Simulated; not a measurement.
# The g tensor of RbMnF3, calculated

What g values does RbMnF3 have, along which axes, and how far do they hang on the level of theory?

Method: DFT, PBE+U, plane-wave PAW, PAW set soft_2, collinear spin, scalar-relativistic.

## 1. The structure

It takes space group Pm-3m (No. 221, cubic). The conventional cell has a = 4.232 Å, b = 4.232 Å, c = 4.232 Å, α = 90.00°, β = 90.00°, γ = 90.00°. Rb has 12 F at 2.99 Å nearest. Nearest to Mn lie 6 F at 2.12 Å. Nearest to F lie 2 Mn at 2.12 Å and 4 Rb at 2.99 Å. Farther neighbours and most contacts between anions are not listed.

As a file:

```cif
data_structure
_symmetry_space_group_name_H-M 'Pm-3m'
_symmetry_Int_Tables_number 221
_cell_length_a 4.2325
_cell_length_b 4.2325
_cell_length_c 4.2325
_cell_angle_alpha 90.000
_cell_angle_beta 90.000
_cell_angle_gamma 90.000
_cell_volume 75.82
loop_
_atom_site_label
_atom_site_type_symbol
_atom_site_symmetry_multiplicity
_atom_site_Wyckoff_symbol
_atom_site_fract_x
_atom_site_fract_y
_atom_site_fract_z
_atom_site_occupancy
Rb1 Rb 1 a 0.00000 0.00000 0.00000 1
Mn1 Mn 1 b 0.50000 0.50000 0.50000 1
F1 F 3 c 0.00000 0.50000 0.50000 1
```

The structure is a relaxed one from the Materials Project, so its cell can be off by a few per cent.

The primitive cell that is run holds one Mn ion, whose images are parallel to it.

## 2. Spin density and spin-orbit coupling

One collinear run gives the spin density, also at the nuclei; a second pass then couples the two spin channels by spin-orbit coupling for several directions of the moment, which gives orbital moments and direction energies. U = 4 eV on Mn is meant to offset the tendency of semilocal functionals to spread the spin.

Input file input.yaml:

```yaml
crystal:
  lattice:
    - [4.23247214, 0.0, 0.0]
    - [0.0, 4.23247214, 0.0]
    - [0.0, 0.0, 4.23247214]
  atoms:
    - { symbol: Rb, position: [0.0, 0.0, 0.0] }
    - { symbol: Mn, position: [0.5, 0.5, 0.5], spin: 5.0 }
    - { symbol: F, position: [0.0, 0.5, 0.5] }
    - { symbol: F, position: [0.5, 0.5, 0.0] }
    - { symbol: F, position: [0.5, 0.0, 0.5] }
magnetization:
  spin_polarized: true
kpoints:
  mp_grid: { grid: [4, 4, 4] }
scf:
  lower_state_search: "off"
  occupations: { method: fermi_dirac, width: 0.01 }
hamiltonian:
  xc: pbe
  hubbard: [{ species: Mn, l: d, u_eff: 4 }]
output:
  efg:
    contact_densities: true
    quadrupole_moments_barn: { Rb: 0.1335, Mn: 0.33 }
  forces: true
  eigenstates:
    nscf_kmesh: { grid: [4, 4, 4] }
    top_band: c44
    magnetocrystalline_anisotropy:
      directions:
# [... lines on directions and stored grids left out ...]
```

Run with:

```bash
$ dft run input.yaml --threads 2 --pin off --max-ram 5120MiB --backend cpu --events-out ev --progress --plain --runs-dir out
```

Numbers of over 12 decimals in the logs are rounded to 6 here.

Output:

```text
[...]
Rb: output.efg is read without spin–orbit coupling, which moves field gradients at and beside such atoms by some per cent and up to a factor of two; PAW files take it under magnetization.noncollinear and magnetization.spin_orbit
Engine: dft, x86_64-unknown-linux-gnu
Pseudopotentials: kind: paw
Pseudopotential: Rb, paw, valence charge 9, recommended cutoff 420 eV (normal), Rb.paw
Pseudopotential: Mn, paw, valence charge 15, recommended cutoff 420 eV (normal), Mn.paw
Pseudopotential: F, paw, valence charge 7, recommended cutoff 420 eV (normal), F.paw
Functional definition: PBE
  parameter kappa = 0.804
  parameter beta = 0.066725
  exchange = pbe_x(kappa = kappa, mu = beta*pi^2/3)
  correlation = pbe_c(beta = beta)
Crystal: 5 atoms, lattice volume = 75.820 Å³
Basis set: ecut = 420 eV, 1503 PW (Γ), exchange–correlation on 60×60×60 points (8 copies of the dense FFT grid, shifted against one another)
Bands: 30, of which v1, the nominal top of the filled ones, is band 23 counted from 1 (22 counted from 0)
Symmetry: 48 space group operations
Space group: Pm-3m (ITA 221), of the structure as read, at distance tolerance 4.2e-5 Å
Magnetic group: BNS 221.92 (UNI 1594), of the structure as read, at distance tolerance 4.2e-5 Å
k-points: 10 of 64
Non-local potential: Rb, projectors of the file, l = 0: 3, l = 1: 2, l = 2: 2
Non-local potential: Mn, projectors of the file, l = 0: 3, l = 1: 2, l = 2: 3, l = 3: 1
Non-local potential: F, projectors of the file, l = 0: 2, l = 1: 2, l = 2: 1
PAW form: soft (Blöchl's): semilocal exchange-correlation on the pseudo side does not see the compensation charge
PAW one-centre angular grid: Rb, 110 points (default); XC on 64 Gauss nodes
PAW one-centre angular grid: Mn, 590 points (default); XC on 64 Gauss nodes
PAW one-centre angular grid: F, 110 points (default); XC on 64 Gauss nodes
Initial density: superposition of atomic densities (chi_scale 0.1, normalization cell, long waves kept (reshape's long-wave potential 0.00 eV rms))
Starting moments: Σ|m| = 5 μB on 1 of 5 sites
Initial wavefunctions: pseudopotential atomic-orbital guess
Functional: x = pbe(κ = 0.804, μ = 0.219515), c = pbe(β = 0.066725)
SCF iter   1: F=—  HF=-9607.208437 eV  |F-HF|=—  |Δ(HF+E_count)|=         —  Δρ=3.30e-1 (↑1.42e-1 ↓3.30e-1)  dr2=1.59e2  dr2_m=7.71e0  M=3.238 μB ∫|m|=3.238 μB  β_m=0.30  ethr=3.10e-3  ⟨swp⟩=6.5  Hψ=2660  notcnv=0
preconditioner: auto → Kerker (q_TF=auto, 2.501 Å⁻¹)  [metal: Δε(μ)=0.016 eV  Ē_g=12.910 eV  σ=0.010 eV  W_gap=0.35  n_scr=18 (ndim 8)  ℏωp=25.2 eV  f_vac=0.004  D(μ)=19.27/eV (n_scr^D=388)]
spin=Collinear: Kerker preconditioning applied to the charge; magnetization (m = ρ↑ − ρ↓) channel mixes plain (no charge-response kernel on spin).
SCF iter   2: F=—  HF=-9595.649057 eV  |F-HF|=—  |Δ(HF+E_count)|=    1.16e1  Δρ=3.91e-2 (↑3.69e-2 ↓3.91e-2)  dr2=2.38e0  dr2_m=5.40e-2  M=5.000 μB ∫|m|=5.004 μB  β_m=0.30  ethr=3.10e-3  ⟨swp⟩=4.0  Hψ=1660  notcnv=0  defer=30
preconditioner: auto → Resta (q_TF=auto, 2.501 Å⁻¹)  ε∞=3.8  [insulator: Δε(μ)=2.420 eV  Ē_g=15.087 eV  σ=0.010 eV  W_gap=1.00  n_scr=18 (ndim 8)  ℏωp=25.2 eV  f_vac=0.002  D(μ)=0.00/eV (n_scr^D=0)  ε∞_Penn≈3.8]
spin=Collinear: Resta preconditioning applied to the charge; magnetization (m = ρ↑ − ρ↓) channel mixes plain (no charge-response kernel on spin).
SCF iter   3: F=—  HF=-9595.165757 eV  |F-HF|=—  |Δ(HF+E_count)|=   4.83e-1  Δρ=2.35e-2 (↑2.01e-2 ↓2.35e-2)  dr2=9.52e-1  dr2_m=4.45e-2  M=5.000 μB ∫|m|=5.005 μB  β_m=0.30  ethr=3.10e-3  ⟨swp⟩=2.6  Hψ=1168  notcnv=0  defer=37
Mixer restart at iter 3: flushing history
spin-set hold released at iteration 3 (the charge has settled, or the pull on large starting moments outlasts its swing): the magnetisation degrees of freedom join the quasi-Newton model from the next iteration; the mixer history was flushed
SCF iter   4: F=—  HF=-9595.093832 eV  |F-HF|=—  |Δ(HF+E_count)|=   7.19e-2  Δρ=1.49e-2 (↑1.29e-2 ↓1.49e-2)  dr2=4.61e-1  dr2_m=3.30e-2  M=5.000 μB ∫|m|=5.004 μB  β_m=0.54  ethr=2.11e-3  ⟨swp⟩=2.2  Hψ=832  notcnv=0  defer=37
SCF iter   5: F=—  HF=-9595.154808 eV  |F-HF|=—  |Δ(HF+E_count)|=   6.10e-2  Δρ=5.31e-3 (↑4.07e-3 ↓5.31e-3)  dr2=5.75e-2  dr2_m=1.64e-3  M=5.000 μB ∫|m|=5.005 μB  β_m=0.64  ethr=1.02e-3  ⟨swp⟩=3.0  Hψ=1294  notcnv=0  defer=37
SCF iter   6: F=—  HF=-9595.173535 eV  |F-HF|=—  |Δ(HF+E_count)|=   1.87e-2  Δρ=1.95e-3 (↑1.95e-3 ↓1.68e-3)  dr2=7.29e-3  dr2_m=8.50e-5  M=5.000 μB ∫|m|=5.005 μB  β_m=0.77  ethr=1.28e-4  ⟨swp⟩=2.7  Hψ=1170  notcnv=0  defer=37
SCF iter   7: F=—  HF=-9595.174735 eV  |F-HF|=—  |Δ(HF+E_count)|=   1.20e-3  Δρ=1.06e-3 (↑1.06e-3 ↓9.42e-4)  dr2=1.69e-3  dr2_m=5.77e-5  M=5.000 μB ∫|m|=5.004 μB  β_m=0.69  ethr=1.62e-5  ⟨swp⟩=3.0  Hψ=1048  notcnv=0  defer=37
SCF iter   8: F=—  HF=-9595.174520 eV  |F-HF|=—  |Δ(HF+E_count)|=   2.15e-4  Δρ=2.30e-4 (↑2.30e-4 ↓1.80e-4)  dr2=1.12e-4  dr2_m=1.69e-6  M=5.000 μB ∫|m|=5.004 μB  β_m=0.84  ethr=3.76e-6  ⟨swp⟩=2.2  Hψ=1009  notcnv=0  defer=37
SCF iter   9: F=—  HF=-9595.174619 eV  |F-HF|=—  |Δ(HF+E_count)|=   9.88e-5  Δρ=3.89e-5 (↑3.89e-5 ↓2.63e-5)  dr2=8.76e-7  dr2_m=4.93e-7  M=5.000 μB ∫|m|=5.004 μB  β_m=0.92  ethr=2.50e-7  ⟨swp⟩=2.0  Hψ=978  notcnv=0  defer=37
SCF iter  10: F=—  HF=-9595.174629 eV  |F-HF|=—  |Δ(HF+E_count)|=   9.70e-6  Δρ=1.08e-5 (↑1.08e-5 ↓4.60e-6)  dr2=9.13e-8  dr2_m=1.09e-8  M=5.000 μB ∫|m|=5.004 μB  β_m=0.96  ethr=2.22e-10  ⟨swp⟩=15.2  Hψ=4674  notcnv=0
SCF iter  11: F=-9595.174629 eV  HF=-9595.174629 eV  |F-HF|=3.00e-9  |Δ(HF+E_count)|=   3.03e-8  Δρ=9.52e-7 (↑9.52e-7 ↓9.01e-7)  dr2=2.98e-9  dr2_m=3.86e-11  M=5.000 μB ∫|m|=5.004 μB  ethr=2.03e-10  ⟨swp⟩=5.8  Hψ=3416  notcnv=0
SCF 1 converged in 11 iterations: F = -9595.174629 eV  dr2 = 2.98e-9
  greatest PAW one-centre occupation: 1.004 electrons in one spin orbital (limit 2), on the Mn atom at site 1 (counted from 0), in its partial waves of l = 1
NSCF: frozen V_eff on 10 k-points
Magnetocrystalline anisotropy: 0 of 10 k-points coupled
Magnetocrystalline anisotropy: 10 of 10 k-points coupled
WARN: output.eigenstates.magnetocrystalline_anisotropy: its error can be most of it. The directions' energies differ by 8.81e-8 eV, and taking the induced magnetisation to first order in the spin–orbit coupling leaves an estimated error of 1.66e-7 eV. Compare self-consistent runs with magnetization.spin_orbit
SCF converged after 11 iterations
Magnetization: 5.0000 μB (25.0000 up, 20.0000 down)
Absolute magnetization: 5.0042 μB (∫|ρ↑−ρ↓|, with the PAW one-centre terms)
Spin contamination: 0.0041 ħ² per cell (⟨S²⟩ above its minimum at these occupations)
Per-site moments (μB) at R_I (Å): [(0.00113144, 1.234534), (4.241396, 0.872947378875), (0.052127, 0.872947378875), (0.052127, 0.872947378875), (0.052127, 0.872947378875)]
Free energy (F): -9595.174629 eV
Harris-Foulkes:  -9595.174629 eV  (|F-HF|=3.00e-9)
Internal energy: -9595.174629 eV  (E = F + TS)
E sigma→0 (E₀):  -9595.174629 eV
Fermi energy:    7.864512 eV
[...]
--- Forces (eV/Å), atoms counted from 1 ---
  atom   1  Rb    -0.00000000     0.00000000    -0.00000000
  atom   2  Mn     0.00000000     0.00000000    -0.00000000
  atom   3  F      0.00000000     0.00000000    -0.00000000
  atom   4  F      0.00000000    -0.00000000     0.00000000
  atom   5  F     -0.00000000    -0.00000000    -0.00000000
  max |Σ_I F_I| component: 7.98e-29 eV/Å
--- PAW observables at the nuclei: V_zz in 10²¹ V/m², potentials from the cell's mean, atoms counted from 1 ---
  atom   1  Rb V_zz =    +0.000000   η = 0.0000   by run symmetry: forbidden   C_q = +0.0000 MHz
            electrostatic potential = -5306.811499 V   contact ρ = 361969.003158 e/Å³   contact ρ_s (e/Å³): all electrons -0.028139, valence -0.027967
  atom   2  Mn V_zz =    +0.000000   η = 0.0000   by run symmetry: forbidden   C_q = +0.0000 MHz
            electrostatic potential = -3027.005118 V   contact ρ = 87774.603027 e/Å³   contact ρ_s (e/Å³): all electrons -4.521259, valence +5.366456
  atom   3  F  V_zz =    +6.659532   η = 0.0000   by run symmetry: allowed
            electrostatic potential = -738.313692 V   contact ρ = 3126.911216 e/Å³   contact ρ_s (e/Å³): all electrons +0.874338, valence +1.001307
  atom   4  F  V_zz =    +6.659532   η = 0.0000   by run symmetry: allowed
            electrostatic potential = -738.313692 V   contact ρ = 3126.911216 e/Å³   contact ρ_s (e/Å³): all electrons +0.874338, valence +1.001307
  atom   5  F  V_zz =    +6.659532   η = 0.0000   by run symmetry: allowed
            electrostatic potential = -738.313692 V   contact ρ = 3126.911216 e/Å³   contact ρ_s (e/Å³): all electrons +0.874338, valence +1.001307
--- Band table (eV; the first three rows and the last of 20) ---
[...]
Occupation matrices written to <dir>
```

The job ended after 42 s (2 threads of Intel Xeon Platinum 8259CL at 2.50GHz (Skylake/Cascade Lake), shared host; peak memory 0.49 GiB; 82 s of CPU time).

The cell carries 5.00 μB, S = 5/2 on each ion. Mn (atom 2) has 6 F at 2.12 Å round it and 4.24 μB in its sphere.

From the anisotropy table, summed over the spheres:

| direction | energy (meV) | orbital moment (μB) | on atom 2 (μB) |
| --- | --- | --- | --- |
| [1 0 0] | 0.0000 | -0.0003 | -0.0002 |
| [0 1 0] | 0.0000 | -0.0003 | -0.0002 |
| [0 0 1] | 0.0000 | -0.0003 | -0.0002 |
| [1 1 0] | -0.0001 | -0.0003 | -0.0002 |
| [1 0 1] | -0.0001 | -0.0003 | -0.0002 |
| [0 1 1] | -0.0001 | -0.0003 | -0.0002 |
| [1 1 1] | -0.0001 | -0.0003 | -0.0002 |

With g(n) = 2.0023 + L(n)/S, L and S summed over the cell's ions (S = 5/2), fitted to a symmetric tensor and averaged over the point group, the principal values are:

g = 2.0022, isotropic.

The direction energies per ion, fitted to a tensor and divided by S(S − 1/2), give D = 0.

Contact couplings, A_iso = (4μ₀/3h) μB g_N μN ρ_s(0)/2S, with the ion's S:

| atom | nucleus | atoms with this value | A_iso (MHz) |
| --- | --- | --- | --- |
| 2 | ⁵⁵Mn | 1 | -147.9 |
| 3 | ¹⁹F | 3 | 108.9 |
| 1 | ⁸⁷Rb | 1 | -1.2 |

The ion's own value rests on core polarisation and comes out too small in this program at this level.

## 3. The ladder

No level is known beforehand to be right for these quantities, so the functional, U and numerical settings are varied. All functionals run on PAW datasets made for PBE.

Times are on 2 threads of Intel Xeon Platinum 8259CL at 2.50GHz (Skylake/Cascade Lake), shared host.

| run | mesh | time | moment (μB) | g₁ | g₂ | g₃ | D (MHz) | A_iso ⁵⁵Mn (MHz) | A_iso ¹⁹F (MHz) |
| --- | --- | --- | --- | --- | --- | --- | --- | --- | --- |
| PBE+U Mn 4 eV | 4×4×4 | 42 s | 5.00 | 2.0022 | 2.0022 | 2.0022 | 0 | -147.9 | 108.9 |
| PBE | 4×4×4 | 42 s | 5.00 | 2.0026 | 2.0026 | 2.0026 | 0 | -140.6 | 129.4 |
| PBE+U Mn 6 eV | 4×4×4 | 42 s | 5.00 | 2.0021 | 2.0021 | 2.0021 | 0 | -150.1 | 100.0 |
| r2SCAN | 4×4×4 | 19 s | 5.00 | 2.0022 | 2.0022 | 2.0022 | 0 | -131.6 | 134.5 |
| PBE+U Mn 4 eV, 50 % more empty bands | 4×4×4 | 42 s | 5.00 | 2.0022 | 2.0022 | 2.0022 | 0 | -147.9 | 108.9 |

## 4. A poor choice and what it does

One setting is now spoilt on purpose, to see whether the program objects and how far the results move.

Edit input.yaml of step 2 so:

```diff
@@ -28,3 +28,3 @@
     nscf_kmesh: { grid: [4, 4, 4] }
-    top_band: c44
+    top_band: c8
     magnetocrystalline_anisotropy:
```

Output:

```text
[...]
Rb: output.efg is read without spin–orbit coupling, which moves field gradients at and beside such atoms by some per cent and up to a factor of two; PAW files take it under magnetization.noncollinear and magnetization.spin_orbit
[... 10 set-up lines as in the run before ...]
Crystal: 5 atoms, lattice volume = 75.820 Å³
Basis set: ecut = 420 eV, 1503 PW (Γ), exchange–correlation on 60×60×60 points (8 copies of the dense FFT grid, shifted against one another)
[...]
atom   2  Mn V_zz =    +0.000000   η = 0.0000   by run symmetry: forbidden   C_q = +0.0000 MHz
            electrostatic potential = -3027.005118 V   contact ρ = 87774.603028 e/Å³   contact ρ_s (e/Å³): all electrons -4.521261, valence +5.366454
[...]
atom   4  F  V_zz =    +6.659531   η = 0.0000   by run symmetry: allowed
            electrostatic potential = -738.313693 V   contact ρ = 3126.911216 e/Å³   contact ρ_s (e/Å³): all electrons +0.874338, valence +1.001307
  atom   5  F  V_zz =    +6.659531   η = 0.0000   by run symmetry: allowed
            electrostatic potential = -738.313693 V   contact ρ = 3126.911216 e/Å³   contact ρ_s (e/Å³): all electrons +0.874338, valence +1.001307
--- Band table (eV; the first three rows and the last of 20) ---
[...]
Occupation matrices written to <dir>
Error: eigenstates: no magnetocrystalline anisotropy is made: the bands end 7.5 eV over the Fermi level, and the spin–orbit coupling is known for bands that end 20 eV over it or higher: raise output.eigenstates.top_band. The table stands
[key lines of the parts left out:]
SCF converged after 11 iterations
Magnetization: 5.0000 μB (25.0000 up, 20.0000 down)
Free energy (F): -9595.174629 eV
Fermi energy:    7.864512 eV
```

It took 5.6 s on 2 threads; peak memory 0.49 GiB.

The run ended with the error above. The fault: the empty bands end far under 20 eV over the Fermi level. The fix: ask for empty bands up to 20 eV above the Fermi level.

## 5. Summary of results

```json
{
  "spin": "S = 5/2 on Mn (as for Mn²⁺ high-spin d⁵), 6 F at 2.12 Å",
  "g": "2.0022 (isotropic)",
  "D": "0",
  "A_iso on Mn, atom 2": "-147.9 MHz (⁵⁵Mn)",
  "A_iso on F, atom 3": "108.9 MHz (¹⁹F)",
  "A_iso on Rb, atom 1": "-1.2 MHz (⁸⁷Rb), unsettled: -3.9 to -0.7 over the runs"
}
```

What this shows: As a paramagnet of local spins, RbMnF3 has S = 5/2 on each ion and g = 2.0022 (isotropic), with D = 0 by symmetry (PBE+U Mn 4 eV); the run puts the contact coupling on Mn at -148 MHz. The shift from the free-electron value is small, as for a half-filled shell without orbital momentum. The mean g shift is +0.000 at U = 0 eV, -0.000 at U = 4 eV and -0.000 at U = 6 eV. The run with 50 % more empty bands moves g by less than 0.0001. Over the levels the principal g values move by up to 0.0005. Orbital moments are counted in the atomic spheres alone. The contact coupling of a d ion comes from core polarisation, which the runs underestimate, at times by more than half, by the functional and perhaps by the program's treatment of the core; the orbital part of the hyperfine coupling isn't included. The parallel pattern is a device, not a claim about the crystal's order. In it the couplings also hold the fields sent by neighbouring ions, which cancel in part in other patterns, so they aren't those of a dilute ion.

[Logs are printed without paths, hosts, clocks, repeated set-up lines and the standing remarks that a program may print on its own settings, such as how far it seeks lower states.]

[Hosts, paths, dates, database ids (printed as entryN), source tags and the programs' standing remarks are cut or masked in the printed files.]

[A later check with an all-electron program, on Mn²⁺ in one crystal, gave about the same coupling, so for Mn the shortfall against experiment is probably not the program's treatment of the core; other ions were not checked so.]
